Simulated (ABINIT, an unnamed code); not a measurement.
# BN (R3m): G0W0 with ABINIT, start to end, part 3 of 3

How does a plane-wave GW calculation on BN (R3m) run from the first input to the gap?

ABINIT 10.8.3.22 (patched build); LDA and many-body steps on it, plane waves. Known limits of the many-body steps: not at the basis limit.

So far. Step 3 (Bands along the symmetry lines): The gap is 4.076 eV, −0.018 eV from the run before at this level. Step 4 (Empty states on the mesh, 6×6×6 mesh, 16 bands): On this mesh the gap is 4.132 eV. The earlier step found 4.093 eV, so this mesh misses an edge.

## Step 5: Screening, 6×6×6 mesh, 12 bands, screening to 98 eV

The RPA dielectric matrix is built and inverted for each q.

This step: RPA screening on LDA, plane waves, norm-conserving pseudopotentials.

Input file run.abi:

```
acell 3*1.0 Angstrom
rprim 
  1.251121783212 0.722335498301 3.372934403305
  -1.251121783212 0.722335498301 3.372934403305
  -0.000000000000 -1.444670996678 3.372934403289
ntypat 2
znucl 5 7
natom 2
typat 1 2
xred 
  0.999671200000 0.999671200000 0.999671200000
  0.332761800000 0.332761800000 0.332761800000
pp_dirpath "pseudos"
pseudos "B.upf, N.upf"
ecut 36
ngkpt 6 6 6
nshiftk 1
shiftk 0 0 0
kptopt 1
chksymbreak 0
istwfk *1
occopt 1
irdwfk 1
optdriver 3
nband 12
ecuteps 3.6
inclvkb 2
awtr 1
symchi 1
indata_prefix "in"
outdata_prefix "out"
tmpdata_prefix "tmp"
```

Run with:

```
abinit run.abi > log
```

Numbers of over 12 decimals in the logs are rounded to 6 here.

Log:

```text
.Version 10.8.3.22 of ABINIT. v10.8.2 released Aug 2026.

 Symmetries : space group R3 m (#160); Bravais hR (rhombohedral)
[... echo of the input left out ...]
== DATASET  1 ==================================================================
-   mpi_nproc: 1, omp_nthreads: -1 (-1 if OMP is not activated)

--- !DatasetInfo
iteration_state: {dtset: 1, }
dimensions: {natom: 2, nkpt: 32, mband: 12, nsppol: 1, nspinor: 1, nspden: 1, mpw: 1289, }
cutoff_energies: {ecut:  36.0, pawecutdg:  -1.0, }
electrons: {nelect:   8.00000000E+00, charge:   0.00000000E+00, occopt:   1.00000000E+00, tsmear:   1.00000000E-02, }

 SCREENING: Calculation of the susceptibility and dielectric matrices

 Based on a program developped by R.W. Godby, V. Olevano, G. Onida, and L. Reining.
 Incorporated in ABINIT by V. Olevano, G.-M. Rignanese, and M. Torrent.
.Using double precision arithmetic ; gwpc =  8

[... cell and pseudopotentials left out ...]
--------------------------------------------------------------------------------

 ==== K-mesh for the wavefunctions ====
 Number of points in the irreducible wedge :    32
[... list of points left out ...]
 Together with  6 symmetry operations and time-reversal symmetry
 yields   216 points in the full Brillouin Zone.

 ==== Q-mesh for the screening function ====
 Number of points in the irreducible wedge :    32
[... list of points left out ...]
 Together with  6 symmetry operations and time-reversal symmetry
 yields   216 points in the full Brillouin Zone.

 setmesh: FFT mesh size selected  =    25x   25x   25
          total number of points  =        15625

 vcoul_init : cutoff-mode = AUXILIARY_FUNCTION
 q-points for optical limit:   1
     1)      0.000010    0.000020    0.000030

- screening: taking advantage of time-reversal symmetry
- Maximum band index for partially occupied states nbvw = 4
- Remaining bands to be divided among processors   nbcw = 8
- Number of bands treated by each node ~8

 Number of electrons calculated from density =    8.0000; Expected =    8.0000
 average of density, n =  0.064818
 r_s =    1.5443
 omega_plasma =   24.5586 [eV]

 calculating chi0 at frequencies [eV] :
  1    0.000000E+00    0.000000E+00
  2    0.000000E+00    2.455859E+01

--------------------------------------------------------------------------------
  q-point number  1        q = ( 0.000000, 0.000000, 0.000000) [r.l.u.]
--------------------------------------------------------------------------------
[... chi0 elements left out ...]
 For q-point:  0.000010 0.000020 0.000030
  dielectric constant =   3.8761
  dielectric constant without local fields =   4.1632

  Average fulfillment of the sum rule on Im[epsilon] for q-point    1 :     23.78  [%]
[... wings left out ...]
  q-point number  2        q = ( 0.166667, 0.000000, 0.000000) [r.l.u.]
--------------------------------------------------------------------------------
[... chi0 elements left out ...]
  Average fulfillment of the sum rule on Im[epsilon] for q-point    2 :     67.48  [%]

 [... 30 further q-points ...]
```

This step gave:

| Quantity | Value |
| --- | --- |
| ε∞ with local fields, on this mesh, along the program's q direction | 3.876 |
| the same without local fields | 4.163 |
| plasma frequency | 24.56 eV |
| plane waves in the screening matrix | 35 |

Local fields lower ε∞ by 7 %.

## Step 6: Self-energy, 6×6×6 mesh, 12 bands, screening to 98 eV

The self-energy is evaluated for the states that the input lists, and the levels follow from it, in one-shot runs by the linearised quasiparticle equation.

This step: G0W0 on LDA, plane waves, norm-conserving pseudopotentials.

run.abi: that of step 5 with these lines changed.

```diff
@@ -23,8 +23,19 @@
 irdwfk 1
-optdriver 3
+optdriver 4
 nband 12
+gwcalctyp 0
+ecutsigx 36
+symsigma 1
+nkptgw 3
+kptgw 
+  -0.3333333333 0.3333333333 0.0000000000
+  0.5000000000 0.5000000000 0.0000000000
+  0.0000000000 0.0000000000 0.0000000000
+bdgw 
+  3 6
+  3 6
+  3 7
 ecuteps 3.6
-inclvkb 2
-awtr 1
-symchi 1
+irdscr 1
+ppmodel 1
 indata_prefix "in"
```

Run with:

```
abinit run.abi > log
```

Log:

```text
.Version 10.8.3.22 of ABINIT. v10.8.2 released Aug 2026.

 Symmetries : space group R3 m (#160); Bravais hR (rhombohedral)
[... echo of the input left out ...]
== DATASET  1 ==================================================================
-   mpi_nproc: 1, omp_nthreads: -1 (-1 if OMP is not activated)

--- !DatasetInfo
iteration_state: {dtset: 1, }
dimensions: {natom: 2, nkpt: 32, mband: 12, nsppol: 1, nspinor: 1, nspden: 1, mpw: 1289, }
cutoff_energies: {ecut:  36.0, pawecutdg:  -1.0, }
electrons: {nelect:   8.00000000E+00, charge:   0.00000000E+00, occopt:   1.00000000E+00, tsmear:   1.00000000E-02, }

 SIGMA: Calculation of the GW corrections

 Based on a program developped by R.W. Godby, V. Olevano, G. Onida, and L. Reining.
 Incorporated in ABINIT by V. Olevano, G.-M. Rignanese, and M. Torrent.
.Using double precision arithmetic ; gwpc =  8

[... cell and pseudopotentials left out ...]
--------------------------------------------------------------------------------

 ==== K-mesh for the wavefunctions ====
 Number of points in the irreducible wedge :    32
[... list of points left out ...]
 Together with  6 symmetry operations and time-reversal symmetry
 yields   216 points in the full Brillouin Zone.

 ==== Q-mesh for screening function ====
 Number of points in the irreducible wedge :    32
[... list of points left out ...]
 Together with  6 symmetry operations and time-reversal symmetry
 yields   216 points in the full Brillouin Zone.

 vcoul_init : cutoff-mode = AUXILIARY_FUNCTION
 q-points for optical limit:   1
     1)      0.000010    0.000020    0.000030
 setmesh: FFT mesh size selected  =    40x   40x   40
          total number of points  =        64000

 Number of electrons calculated from density =    8.0000; Expected =    8.0000
 average of density, n =  0.064818
 r_s =    1.5443
 omega_plasma =   24.5586 [eV]

 === KS Band Gaps ===
  >>>> For spin  1
   Minimum direct gap =   4.5877 [eV], located at k-point      :  -0.3333  0.3333  0.0000
   Fundamental gap    =   4.1319 [eV], Top of valence bands at :  -0.3333  0.3333  0.0000
                                       Bottom of conduction at :   0.5000  0.5000  0.0000
 SIGMA fundamental parameters:
 PLASMON POLE MODEL  1
 number of plane-waves for SigmaX                 1259
 number of plane-waves for SigmaC and W             35
 number of plane-waves for wavefunctions          1259
 number of bands                                    12
 number of independent spin polarizations            1
 number of spinorial components                      1
 number of k-points in IBZ                          32
 number of q-points in IBZ                          32
 number of symmetry operations                       6
 number of k-points in BZ                          216
 number of q-points in BZ                          216
 number of frequencies for dSigma/dE                 9
 frequency step for dSigma/dE [eV]                0.25
 number of omega for Sigma on real axis              0
 max omega for Sigma on real axis  [eV]           0.00
 zcut for avoiding poles [eV]                     0.10

 EPSILON^-1 parameters (SCR file):
 dimension of the eps^-1 matrix on file             35
 dimension of the eps^-1 matrix used                35
 number of plane-waves for wavefunctions          1259
 number of bands                                    12
 number of q-points in IBZ                          32
 number of frequencies                               2
 number of real frequencies                          1
 number of imag frequencies                          1

 matrix elements of self-energy operator (all in [eV])

 Perturbative Calculation

--- !SelfEnergy_ee
iteration_state: {dtset: 1, }
kpoint     : [  -0.333,    0.333,    0.000, ]
spin       : 1
KS_gap     :    4.588
QP_gap     :    6.438
Delta_QP_KS:    1.850
data: !SigmaeeData |
     Band     E0 <VxcDFT>   SigX SigC(E0)      Z dSigC/dE  Sig(E)    E-E0       E
        3  -4.648 -15.963 -22.788   5.264   0.775  -0.290 -17.173  -1.210  -5.858
        4   2.395 -16.410 -19.886   3.327   0.807  -0.238 -16.531  -0.121   2.274
        5   6.983 -11.164  -5.695  -3.392   0.832  -0.201  -9.435   1.729   8.712
        6  14.468  -9.591  -3.736  -3.697   0.840  -0.190  -7.777   1.813  16.282

--- !SelfEnergy_ee
iteration_state: {dtset: 1, }
kpoint     : [   0.500,    0.500,    0.000, ]
spin       : 1
KS_gap     :    5.326
QP_gap     :    7.293
Delta_QP_KS:    1.968
data: !SigmaeeData |
     Band     E0 <VxcDFT>   SigX SigC(E0)      Z dSigC/dE  Sig(E)    E-E0       E
        3  -1.762 -17.242 -22.808   4.757   0.797  -0.255 -17.886  -0.644  -2.406
        4   1.201 -15.176 -19.036   3.424   0.805  -0.242 -15.528  -0.352   0.850
        5   6.527 -10.921  -5.901  -3.095   0.840  -0.191  -9.305   1.616   8.143
        6  12.376 -13.126  -6.810  -3.763   0.832  -0.201 -11.000   2.126  14.502

--- !SelfEnergy_ee
iteration_state: {dtset: 1, }
kpoint     : [   0.000,    0.000,    0.000, ]
spin       : 1
KS_gap     :    6.183
QP_gap     :    7.681
Delta_QP_KS:    1.497
data: !SigmaeeData |
     Band     E0 <VxcDFT>   SigX SigC(E0)      Z dSigC/dE  Sig(E)    E-E0       E
        3   1.096 -18.219 -22.907   4.250   0.812  -0.232 -18.574  -0.355   0.741
        4   1.096 -18.219 -22.907   4.250   0.812  -0.232 -18.574  -0.355   0.741
        5   7.279  -8.999  -4.376  -3.286   0.854  -0.171  -7.857   1.142   8.421
        6  14.067 -14.384  -7.395  -3.527   0.839  -0.193 -11.481   2.903  16.970
        7  14.067 -14.384  -7.395  -3.527   0.839  -0.193 -11.481   2.903  16.970

== END DATASET(S) ==============================================================
================================================================================

 -outvars: echo values of variables after computation  --------
           etotal      0.0000000000E+00
            nband          12
             nkpt          32
          spgroup         160
 [... the other variables as echoed above ...]

 Calculation completed.
```

Numbers from this step:

- G0W0 gap on the points computed: 5.869 eV
- starting gap on the mesh: 4.132 eV
- k of the valence top: -0.3333, 0.3333, 0
- k of the conduction bottom: 0.5, 0.5, 0
- Z at the valence top: 0.807
- Z at the conduction bottom: 0.84
- least direct G0W0 gap on the computed points: 6.438 eV

The gap on the mesh goes from 4.13 eV to 5.87 eV, a correction of +1.74 eV. The start differs from the 4.09 eV found before because the two sample other k points.

Limits: finite bands, cutoff and mesh. v1 is the top filled band, c1 the lowest empty one. The levels before and after the correction (eV, zero at the valence-band top of each column):

```
           conduction bottom  valence top
Kohn-Sham               4.13         0.00
     G0W0               5.87         0.00
```

```
                         level  energy (eV)
Kohn-Sham  (-0.333 0.333 0) v2       -7.043
Kohn-Sham  (-0.333 0.333 0) v1        0.000
Kohn-Sham  (-0.333 0.333 0) c1        4.588
Kohn-Sham  (-0.333 0.333 0) c2       12.073
Kohn-Sham       (0.5 0.5 0) v2       -4.157
Kohn-Sham       (0.5 0.5 0) v1       -1.194
Kohn-Sham       (0.5 0.5 0) c1        4.132
Kohn-Sham       (0.5 0.5 0) c2        9.981
     G0W0  (-0.333 0.333 0) v2       -8.132
     G0W0  (-0.333 0.333 0) v1        0.000
     G0W0  (-0.333 0.333 0) c1        6.438
     G0W0  (-0.333 0.333 0) c2       14.008
     G0W0       (0.5 0.5 0) v2       -4.680
     G0W0       (0.5 0.5 0) v1       -1.424
     G0W0       (0.5 0.5 0) c1        5.869
     G0W0       (0.5 0.5 0) c2       12.228
```

## Step 8: Results

| Property | Result |
| --- | --- |
| LDA gap | 4.08 eV, indirect |
| G0W0 gap on the mesh | 5.87 eV |
| G0W0 gap over the zone (rigid shift) | 5.81 eV |
| GW settings | 6×6×6 mesh, 12 bands, screening to 98 eV, Godby-Needs plasmon pole |
| known limits | not at the basis limit |

In words: G0W0 moves the gap on the mesh from 4.13 eV to 5.87 eV (+1.74 eV), with Z of 0.81 and 0.84 at the edges. The mesh misses the band edges by 0.06 eV in all; a rigid shift gives 5.81 eV for the zone. Local fields lower the RPA ε∞ on this mesh from 4.16 to 3.88. Only 3 of the mesh's irreducible points were corrected, so a valley elsewhere could overtake. The dearest step here is «ground state». Bands and cutoff are finite, so the gap is not at the basis limit. The miss can reach some tenths of an eV and take either sign; the mesh is an error of its own. In the G0W0 run levels were corrected at 3 k points alone, so a gap called «on the mesh» is the least over those, and an edge elsewhere would be missed. A denser mesh or path gives a starting gap of 4.08 eV: the GW mesh misses a band edge, so its gaps are not the fundamental one.

[Paths, hosts, dates, memory and timing lines, banners, echoed tables and standing remarks are left out of the program output.]

[Logs are printed without paths, hosts, clocks, repeated set-up lines and the standing remarks that a program may print on its own settings, such as how far it seeks lower states.]

[Runs of the session that timed out or met a known fault of the program may be left out.]

[Hosts, paths, dates, database ids (printed as entryN), source tags and the programs' standing remarks are cut or masked in the printed files.]

[G0W0 gaps are taken among the corrected bands and points alone; a level outside them can change the order at an edge.]

[Where the unnamed code stands beside ABINIT at settings called matched, ABINIT's density can come from a denser mesh and the files from another edition; pairs whose starting gaps differed by over 0.03 eV were left out, so agreement reads better than it is.]
